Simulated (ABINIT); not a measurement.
**A GW chain in ABINIT: CsH (Fm-3m)**

Aim: the G0W0 gap of CsH (Fm-3m) on PBEsol with spin-orbit coupling, step by step.

Main program and level: ABINIT 10.8.3; PBEsol and many-body steps on it, plane waves.

The database entry behind the starting cell differs from later determinations by our own check (0.1 to 0.3 % short, probably kX units), so it need not match the best structure at ambient conditions.

## Step 1: The structure

It takes space group Fm-3m (No. 225, cubic). The conventional cell has a = 6.376 Å, b = 6.376 Å, c = 6.376 Å, α = 90.00°, β = 90.00°, γ = 90.00°. Nearest to Cs lie 6 H at 3.19 Å. H has 6 Cs at 3.19 Å nearest. Farther neighbours are not listed.

The cell and positions come from the Crystallography Open Database and are kept as given unless a step says otherwise.

## Step 2: Ground state

This step: ABINIT 10.8.3; DFT, PBEsol with spin-orbit coupling, plane waves, norm-conserving pseudopotentials.

The ground-state density comes first.

run.abi

```
acell 3*1.0 Angstrom
rprim 
  -0.000000000000 3.188000000000 3.188000000000
  3.188000000000 -0.000000000000 3.188000000000
  3.188000000000 3.188000000000 -0.000000000000
ntypat 2
znucl 55 1
natom 2
typat 1 2
xred 
  0.000000000000 0.000000000000 0.000000000000
  0.500000000000 0.500000000000 0.500000000000
pp_dirpath "pseudos"
pseudos "Cs.upf, H.upf"
ecut 32
nspinor 2
ngkpt 4 4 4
nshiftk 1
shiftk 0 0 0
kptopt 1
chksymbreak 0
nband 20
occopt 1
tolvrs 1e-10
nstep 60
prtwf 0
optforces 0
optstress 0
indata_prefix "in"
outdata_prefix "out"
tmpdata_prefix "tmp"
```

Launch:

```bash
> OMP_NUM_THREADS=1 mpirun -n 4 abinit run.abi > log
```

Numbers of over 12 decimals in the logs are rounded to 6 here.

The log of the run:

```text
.Version 10.8.3 of ABINIT. v10.8.2 released Aug 2026.

 Symmetries : space group Fm -3 m (#225); Bravais cF (face-center cubic)
================================================================================
 Values of the parameters that define the memory need of the present run
     intxc =       0    ionmov =       0      iscf =       7    lmnmax =      24
     lnmax =      24     mgfft =      45  mpssoang =       7    mqgrid =    3001
     natom =       2  nloc_mem =       1    nspden =       1   nspinor =       2
    nsppol =       1      nsym =      48    n1xccc =    2501    ntypat =       2
    occopt =       1   xclevel =       2
-    mband =          20        mffmem =           1         mkmem =           2
       mpw =        3828          nfft =       91125          nkpt =           8
================================================================================
  Rough estimation (10% accuracy) of disk space for files :
================================================================================

--------------------------------------------------------------------------------
------------- Echo of variables that govern the present computation ------------
--------------------------------------------------------------------------------
 -outvars: echo values of preprocessed input variables --------
            acell      1.8897261259E+00  1.8897261259E+00  1.8897261259E+00 Bohr

      chksymbreak           0
             ecut      3.20000000E+01 Hartree
-          fftalg         312

              ixc     -116133
              kpt      0.00000000E+00  0.00000000E+00  0.00000000E+00
                       2.50000000E-01  0.00000000E+00  0.00000000E+00
                       5.00000000E-01  0.00000000E+00  0.00000000E+00
                       2.50000000E-01  2.50000000E-01  0.00000000E+00
                       5.00000000E-01  2.50000000E-01  0.00000000E+00
                      -2.50000000E-01  2.50000000E-01  0.00000000E+00
                       5.00000000E-01  5.00000000E-01  0.00000000E+00
                      -2.50000000E-01  5.00000000E-01  2.50000000E-01
         kptrlatt        4    0    0      0    4    0      0    0    4
          kptrlen      3.40794180E+01
P           mkmem           2
            natom           2
            nband          20
            ngfft          45      45      45
             nkpt           8
          nspinor           2
            nstep          60
             nsym          48
           ntypat           2
              occ      1.000000  1.000000  1.000000  1.000000  1.000000  1.000000
                       1.000000  1.000000  1.000000  1.000000  0.000000  0.000000
                       0.000000  0.000000  0.000000  0.000000  0.000000  0.000000
                       0.000000  0.000000
        optforces           0
        optstress           0
            prtwf           0
            rprim     -0.0000000000E+00  3.1880000000E+00  3.1880000000E+00
                       3.1880000000E+00 -0.0000000000E+00  3.1880000000E+00
                       3.1880000000E+00  3.1880000000E+00 -0.0000000000E+00
          spgroup         225

           tolvrs      1.00000000E-10

             xred      0.0000000000E+00  0.0000000000E+00  0.0000000000E+00
                       5.0000000000E-01  5.0000000000E-01  5.0000000000E-01
            znucl       55.00000    1.00000

================================================================================

 chkinp: Checking input parameters for consistency.

================================================================================
== DATASET  1 ==================================================================
-   mpi_nproc: 4, omp_nthreads: 1 (-1 if OMP is not activated)

--- !DatasetInfo
iteration_state: {dtset: 1, }
dimensions: {natom: 2, nkpt: 8, mband: 20, nsppol: 1, nspinor: 2, nspden: 1, mpw: 3828, }
cutoff_energies: {ecut:  32.0, pawecutdg:  -1.0, }
electrons: {nelect:   1.00000000E+01, charge:   0.00000000E+00, occopt:   1.00000000E+00, tsmear:   1.00000000E-02, }

 Real(R)+Recip(G) space primitive vectors, cartesian coordinates (Bohr,Bohr^-1):
 R(1)=  0.0000000  6.0244469  6.0244469  G(1)= -0.0829952  0.0829952  0.0829952
 R(2)=  6.0244469  0.0000000  6.0244469  G(2)=  0.0829952 -0.0829952  0.0829952
 R(3)=  6.0244469  6.0244469  0.0000000  G(3)=  0.0829952  0.0829952 -0.0829952
 Unit cell volume ucvol=  4.3730207E+02 bohr^3
 Angles (23,13,12)=  6.00000000E+01  6.00000000E+01  6.00000000E+01 degrees

 getcut: wavevector=  0.0000  0.0000  0.0000  ngfft=  45  45  45
         ecut(hartree)=     32.000   => boxcut(ratio)=   2.02806

--- Pseudopotential description ------------------------------------------------
- Cs Generated using ONCVPSP code by D. R. Hamann
- 55.00000   9.00000  180509                  znucl, zion, pspdat
12 -116133 3 -1 2384                          pspcod,pspxc,lmax,lloc,mmax
     nproj     2     4     4     2
     spin-orbit psp
        nprojso     4     4     4
  pspatm : epsatm=   22.12317220
         --- l  ekb(1:nproj) -->
[...]
1    6.294918    0.798812    0.024117    0.000128
             2    3.781903    0.916274    0.004041    0.000060
[...]
spin-orbit 1   -0.607116    0.409880    0.111045   -0.002249
  spin-orbit 2    0.151129   -0.067943    0.022411   -0.001632
  spin-orbit 3    0.009571    0.004890   -0.000260   -0.000079
 pspatm: atomic psp has been read  and splines computed

- H Generated using ONCVPSP code by D. R. Hamann
-  1.00000   1.00000  180509                  znucl, zion, pspdat
12 -116133 1 -1 1180                          pspcod,pspxc,lmax,lloc,mmax
     nproj     2     2     0     0
     spin-orbit psp
        nprojso     2     0     0
  pspatm : epsatm=    0.35588979
         --- l  ekb(1:nproj) -->
[...]
1   -0.494138   -0.000000
  spin-orbit 1    0.000425   -0.000168
 pspatm: atomic psp has been read  and splines computed

   2.24790620E+02                                ecore*ucvol(ha*bohr**3)
--------------------------------------------------------------------------------

_setup2: Arith. and geom. avg. npw (full set) are    3782.141    3782.095

================================================================================

--- !BeginCycle
iteration_state: {dtset: 1, }
solver: {iscf: 7, nstep: 60, nline: 4, wfoptalg: 0, }
tolerances: {tolvrs: 1.00E-10, }

     iter   Etot(hartree)      deltaE(h)  residm     vres2
 ETOT  1  -23.941185815420    -2.394E+01 1.542E-02 2.419E+02
 ETOT  2  -23.973915410654    -3.273E-02 7.123E-04 2.861E+00
 ETOT  3  -23.974213987529    -2.986E-04 5.755E-04 3.248E-01
 ETOT  4  -23.974230364123    -1.638E-05 2.356E-04 9.823E-03
 ETOT  5  -23.974230730185    -3.661E-07 3.177E-04 5.130E-04
 ETOT  6  -23.974230745961    -1.578E-08 3.406E-04 4.297E-05
 ETOT  7  -23.974230748030    -2.068E-09 3.249E-04 8.969E-08
 ETOT  8  -23.974230748064    -3.408E-11 2.894E-04 4.091E-09
 ETOT  9  -23.974230748066    -2.245E-12 1.906E-04 3.843E-10
 ETOT 10  -23.974230748067    -4.192E-13 1.514E-04 7.477E-12

 At SCF step   10       vres2   =  7.48E-12 < tolvrs=  1.00E-10 =>converged.

--- !ResultsGS
iteration_state: {dtset: 1, }
comment   : Summary of ground state results
lattice_vectors:
- [ -0.0000000,   6.0244469,   6.0244469, ]
- [  6.0244469,  -0.0000000,   6.0244469, ]
- [  6.0244469,   6.0244469,  -0.0000000, ]
lattice_lengths: [   8.51985,    8.51985,    8.51985, ]
lattice_angles: [ 60.000,  60.000,  60.000, ] # degrees, (23, 13, 12)
lattice_volume:   4.3730207E+02
convergence: {deltae: -4.192E-13, res2:  7.477E-12, residm:  1.514E-04, diffor:  0.000E+00, }
etotal    :  -2.39742307E+01
entropy   :   0.00000000E+00
fermie    :   6.87239560E-02
cartesian_stress_tensor: null
pressure_GPa: null
xred      :
- [  0.0000E+00,   0.0000E+00,   0.0000E+00, Cs]
- [  5.0000E-01,   5.0000E-01,   5.0000E-01,  H]
cartesian_forces: null
force_length_stats: {min: null, max: null, mean: null, }

 Integrated electronic density in atomic spheres:
 ------------------------------------------------
 Atom  Sphere_radius  Integrated_density
    1        2.00000          4.47007717
    2        2.00000          1.10400311
================================================================================

 ----iterations are completed or convergence reached----

 Mean square residual over all n,k,spin=   23.272E-07; max=  15.143E-05
 reduced coordinates (array xred) for    2 atoms
       0.000000000000      0.000000000000      0.000000000000
       0.500000000000      0.500000000000      0.500000000000
 rms dE/dt=  0.0000E+00; max dE/dt=  0.0000E+00; dE/dt below (all hartree)
    1       0.000000000000      0.000000000000      0.000000000000
    2       0.000000000000      0.000000000000      0.000000000000

 cartesian coordinates (angstrom) at end:
    1      0.000000     0.000000     0.000000
    2      3.188000     3.188000     3.188000
 length scales=  1.889726125908  1.889726125908  1.889726125908 bohr
              =  1.000000000000  1.000000000000  1.000000000000 angstroms
 prteigrs : about to open file out_EIG
 Fermi (or HOMO) energy (hartree) =   0.06872   Average Vxc (hartree)=  -0.27347
 Eigenvalues (hartree) for nkpt=   8  k points:
 kpt#   1, nband= 20, wtk=  0.01563, kpt=  0.0000  0.0000  0.0000 (reduced coord)
  -0.71859   -0.71859   -0.26468   -0.26468   -0.20154   -0.20154   -0.20154   -0.20154
   0.00336    0.00336    0.25681    0.25681    0.25681    0.25681    0.25904    0.25904
   0.28224    0.28224    0.32293    0.32293
 prteigrs : prtvol=0 or 1, do not print more k-points.

--- !EnergyTerms
iteration_state     : {dtset: 1, }
comment             : Components of total free energy in Hartree
kinetic             :  5.67449686718429E+00
hartree             :  3.20440364081793E+00
xc                  : -7.18629722914613E+00
Ewald energy        : -1.64153609977453E+01
psp_core            :  5.14039685312713E-01
local_psp           : -1.30156676813157E+01
non_local_psp       :  3.25015496682550E+00
total_energy        : -2.39742307480667E+01
total_energy_eV     : -6.52372052835918E+02
band_energy         : -2.75557609143748E+00

== END DATASET(S) ==============================================================
================================================================================

 -outvars: echo values of variables after computation  --------
           etotal     -2.3974230748E+01
            nband          20
             nkpt           8
          spgroup         225
 [... the other variables as echoed above ...]

 Calculation completed.
```

Run time: 16 s. Hardware: 4 MPI ranks of Arm Neoverse V2, shared host; peak memory 0.33 GiB.

Numbers from this step:

```yaml
total_energy: -652.3721 eV
gap: 2.143 eV
k_of_the_valence_top: 0.5, 0, 0
k_of_the_conduction_bottom: 0.5, 0, 0
least_direct_gap: 2.143 eV
```

The gap is direct, at (0.500, 0.000, 0.000).

## Step 3: Bands along the symmetry lines

The cheap functional maps the bands first; the places of the edges decide which points the dearer methods must see.

run.abi

```
acell 3*1.0 Angstrom
rprim 
  -0.000000000000 3.188000000000 3.188000000000
  3.188000000000 -0.000000000000 3.188000000000
  3.188000000000 3.188000000000 -0.000000000000
ntypat 2
znucl 55 1
natom 2
typat 1 2
xred 
  0.000000000000 0.000000000000 0.000000000000
  0.500000000000 0.500000000000 0.500000000000
pp_dirpath "pseudos"
pseudos "Cs.upf, H.upf"
ecut 32
nspinor 2
iscf -2
irdden 1
kptopt 0
nkpt 26
kpt 
  0.00000000 0.00000000 0.00000000
  0.12500000 0.00000000 0.12500000
  0.25000000 0.00000000 0.25000000
  0.37500000 0.00000000 0.37500000
  0.50000000 0.00000000 0.50000000
  0.53125000 0.06250000 0.53125000
  0.56250000 0.12500000 0.56250000
  0.59375000 0.18750000 0.59375000
  0.62500000 0.25000000 0.62500000
  0.37500000 0.37500000 0.75000000
  0.28125000 0.28125000 0.56250000
  0.18750000 0.18750000 0.37500000
  0.09375000 0.09375000 0.18750000
  0.00000000 0.00000000 0.00000000
  0.12500000 0.12500000 0.12500000
  0.25000000 0.25000000 0.25000000
  0.37500000 0.37500000 0.37500000
  0.50000000 0.50000000 0.50000000
  0.50000000 0.43750000 0.56250000
  0.50000000 0.37500000 0.62500000
  0.50000000 0.31250000 0.68750000
  0.50000000 0.25000000 0.75000000
  0.50000000 0.18750000 0.68750000
  0.50000000 0.12500000 0.62500000
  0.50000000 0.06250000 0.56250000
  0.50000000 0.00000000 0.50000000
istwfk *1
nband 26
nbdbuf 6
tolwfr 1e-08
nstep 40
prtwf 0
prtvol 0
indata_prefix "in"
outdata_prefix "out"
tmpdata_prefix "tmp"
```

The log of the run:

```text
.Version 10.8.3 of ABINIT. v10.8.2 released Aug 2026.

 Symmetries : space group Fm -3 m (#225); Bravais cF (face-center cubic)
[... echo of the input left out ...]
== DATASET  1 ==================================================================
-   mpi_nproc: 4, omp_nthreads: 1 (-1 if OMP is not activated)

--- !DatasetInfo
iteration_state: {dtset: 1, }
dimensions: {natom: 2, nkpt: 26, mband: 26, nsppol: 1, nspinor: 2, nspden: 1, mpw: 3828, }
cutoff_energies: {ecut:  32.0, pawecutdg:  -1.0, }
electrons: {nelect:   1.00000000E+01, charge:   0.00000000E+00, occopt:   1.00000000E+00, tsmear:   1.00000000E-02, }

 Real(R)+Recip(G) space primitive vectors, cartesian coordinates (Bohr,Bohr^-1):
 R(1)=  0.0000000  6.0244469  6.0244469  G(1)= -0.0829952  0.0829952  0.0829952
 R(2)=  6.0244469  0.0000000  6.0244469  G(2)=  0.0829952 -0.0829952  0.0829952
 R(3)=  6.0244469  6.0244469  0.0000000  G(3)=  0.0829952  0.0829952 -0.0829952
 Unit cell volume ucvol=  4.3730207E+02 bohr^3
 Angles (23,13,12)=  6.00000000E+01  6.00000000E+01  6.00000000E+01 degrees

 getcut: wavevector=  0.0000  0.0000  0.0000  ngfft=  45  45  45
         ecut(hartree)=     32.000   => boxcut(ratio)=   2.02806

--- Pseudopotential description ------------------------------------------------
- Cs Generated using ONCVPSP code by D. R. Hamann
- 55.00000   9.00000  180509                  znucl, zion, pspdat
12 -116133 3 -1 2384                          pspcod,pspxc,lmax,lloc,mmax
     nproj     2     4     4     2
     spin-orbit psp
        nprojso     4     4     4
  pspatm : epsatm=   22.12317220
         --- l  ekb(1:nproj) -->
             0    0.766533    6.213386
             1    6.294918    0.798812    0.024117    0.000128
             2    3.781903    0.916274    0.004041    0.000060
             3   -9.231504   -2.458610
  spin-orbit 1   -0.607116    0.409880    0.111045   -0.002249
  spin-orbit 2    0.151129   -0.067943    0.022411   -0.001632
  spin-orbit 3    0.009571    0.004890   -0.000260   -0.000079
 pspatm: atomic psp has been read  and splines computed

- H Generated using ONCVPSP code by D. R. Hamann
-  1.00000   1.00000  180509                  znucl, zion, pspdat
12 -116133 1 -1 1180                          pspcod,pspxc,lmax,lloc,mmax
     nproj     2     2     0     0
     spin-orbit psp
        nprojso     2     0     0
  pspatm : epsatm=    0.35588979
         --- l  ekb(1:nproj) -->
             0   -1.674936   -0.523615
[...]
spin-orbit 1    0.000425   -0.000168
 pspatm: atomic psp has been read  and splines computed

--------------------------------------------------------------------------------

================================================================================
 prteigrs : about to open file out_EIG
 Non-SCF case, kpt    1 (  0.00000  0.00000  0.00000), residuals and eigenvalues=
[...]
4.0435E-01  4.0514E-01
 Non-SCF case, kpt    2 (  0.12500  0.00000  0.12500), residuals and eigenvalues=
[...]
3.69E-06  5.32E-06
[...]
Non-SCF case, kpt    3 (  0.25000  0.00000  0.25000), residuals and eigenvalues=
[...]
Non-SCF case, kpt   25 (  0.50000  0.06250  0.56250), residuals and eigenvalues=
[...]
Non-SCF case, kpt   26 (  0.50000  0.00000  0.50000), residuals and eigenvalues=
[...]
2.6909E-01  2.6909E-01  3.5875E-01  3.5875E-01  3.6131E-01  3.6131E-01
  3.6697E-01  3.6697E-01  3.7622E-01  3.7622E-01  3.9303E-01  3.9303E-01
[...]
--- !ResultsGS
iteration_state: {dtset: 1, }
comment   : Summary of ground state results
lattice_vectors:
- [ -0.0000000,   6.0244469,   6.0244469, ]
- [  6.0244469,  -0.0000000,   6.0244469, ]
- [  6.0244469,   6.0244469,  -0.0000000, ]
lattice_lengths: [   8.51985,    8.51985,    8.51985, ]
lattice_angles: [ 60.000,  60.000,  60.000, ] # degrees, (23, 13, 12)
lattice_volume:   4.3730207E+02
convergence: {deltae:  0.000E+00, res2:  0.000E+00, residm:  9.975E-09, diffor:  0.000E+00, }
etotal    :  -2.39742307E+01
entropy   :   0.00000000E+00
fermie    :   6.87239560E-02
cartesian_stress_tensor: null
pressure_GPa: null
xred      :
- [  0.0000E+00,   0.0000E+00,   0.0000E+00, Cs]
- [  5.0000E-01,   5.0000E-01,   5.0000E-01,  H]
cartesian_forces: null
force_length_stats: {min: null, max: null, mean: null, }

 Integrated electronic density in atomic spheres:
 ------------------------------------------------
 Atom  Sphere_radius  Integrated_density
[...]
================================================================================

 ----iterations are completed or convergence reached----

 Mean square residual over all n,k,spin=   68.243E-10; max=  99.747E-10
 reduced coordinates (array xred) for    2 atoms
       0.000000000000      0.000000000000      0.000000000000
       0.500000000000      0.500000000000      0.500000000000

 cartesian coordinates (angstrom) at end:
    1      0.000000     0.000000     0.000000
    2      3.188000     3.188000     3.188000
 length scales=  1.889726125908  1.889726125908  1.889726125908 bohr
              =  1.000000000000  1.000000000000  1.000000000000 angstroms
 prteigrs : about to open file out_EIG
 Eigenvalues (hartree) for nkpt=  26  k points:
 kpt#   1, nband= 26, wtk=  1.00000, kpt=  0.0000  0.0000  0.0000 (reduced coord)
[...]
kpt#   2, nband= 26, wtk=  1.00000, kpt=  0.1250  0.0000  0.1250 (reduced coord)
[...]
kpt#   3, nband= 26, wtk=  1.00000, kpt=  0.2500  0.0000  0.2500 (reduced coord)
[...]
kpt#  25, nband= 26, wtk=  1.00000, kpt=  0.5000  0.0625  0.5625 (reduced coord)
[...]
0.40552    0.40552
 kpt#  26, nband= 26, wtk=  1.00000, kpt=  0.5000  0.0000  0.5000 (reduced coord)
[...]
0.02544    0.02544    0.18099    0.18099    0.26909    0.26909    0.35875    0.35875
   0.36131    0.36131    0.36697    0.36697    0.37622    0.37622    0.39303    0.39303
   0.39603    0.39603

== END DATASET(S) ==============================================================
================================================================================

 -outvars: echo values of variables after computation  --------
            nband          26
             nkpt          26
          spgroup         225
 [... the other variables as echoed above ...]

 Calculation completed.
```

The job ended after 43 s (4 MPI ranks; peak memory 0.35 GiB; 2.9 min of CPU time).

Numbers from this step:

| Item | Value |
| --- | --- |
| gap | 2.143 eV |
| k of the valence top | 0.5, 0.5, 0.5 |
| k of the conduction bottom | 0.5, 0.5, 0.5 |
| least direct gap | 2.143 eV |

The gap is 2.143 eV, as in the run before at this level.

Electronic bands along the path, in eV, zero at the top of the highest filled band; v1 is the highest filled band, c1 the lowest empty one:

| point | v4 | v3 | v2 | v1 | c1 | c2 | c3 | c4 |
| --- | --- | --- | --- | --- | --- | --- | --- | --- |
| Γ | -7.35 | -7.35 | -1.78 | -1.78 | 5.12 | 5.12 | 5.12 | 5.12 |
| halfway | -7.51 | -7.51 | -1.02 | -1.02 | 3.80 | 3.80 | 4.20 | 4.20 |
| X | -7.66 | -7.66 | -1.18 | -1.18 | 3.06 | 3.06 | 5.45 | 5.45 |
| halfway | -7.68 | -7.68 | -1.06 | -1.06 | 3.18 | 3.18 | 5.21 | 5.21 |
| U | -7.70 | -7.70 | -0.78 | -0.78 | 3.34 | 3.34 | 4.72 | 4.72 |
| jump to K | -7.70 | -7.70 | -0.78 | -0.78 | 3.34 | 3.34 | 4.72 | 4.72 |
| halfway | -7.48 | -7.48 | -0.73 | -0.73 | 3.55 | 3.55 | 4.08 | 4.08 |
| Γ | -7.35 | -7.35 | -1.78 | -1.78 | 5.12 | 5.12 | 5.12 | 5.12 |
| halfway | -7.41 | -7.41 | -0.95 | -0.95 | 3.51 | 3.51 | 5.12 | 5.12 |
| L | -7.46 | -7.46 | 0.00 | 0.00 | 2.14 | 2.14 | 4.65 | 4.65 |
| halfway | -7.61 | -7.61 | -0.40 | -0.40 | 2.93 | 2.93 | 4.40 | 4.40 |
| W | -7.78 | -7.78 | -0.74 | -0.74 | 4.01 | 4.01 | 4.14 | 4.14 |
| halfway | -7.71 | -7.71 | -0.97 | -0.97 | 3.33 | 3.33 | 4.98 | 4.98 |
| X | -7.66 | -7.66 | -1.18 | -1.18 | 3.06 | 3.06 | 5.45 | 5.45 |

(Continued in part 2 of 2.)

[Paths, hosts, dates, memory and timing lines, banners, echoed tables and standing remarks are left out of the program output.]

[Logs are printed without paths, hosts, clocks, repeated set-up lines and the standing remarks that a program may print on its own settings, such as how far it seeks lower states.]

[Runs of the session that timed out or met a known fault of the program may be left out.]

[Hosts, paths, dates, database ids (printed as entryN), source tags and the programs' standing remarks are cut or masked in the printed files.]

[G0W0 gaps are taken among the corrected bands and points alone; a level outside them can change the order at an edge.]

[Where the unnamed code stands beside ABINIT at settings called matched, ABINIT's density can come from a denser mesh and the files from another edition; pairs whose starting gaps differed by over 0.03 eV were left out, so agreement reads better than it is.]
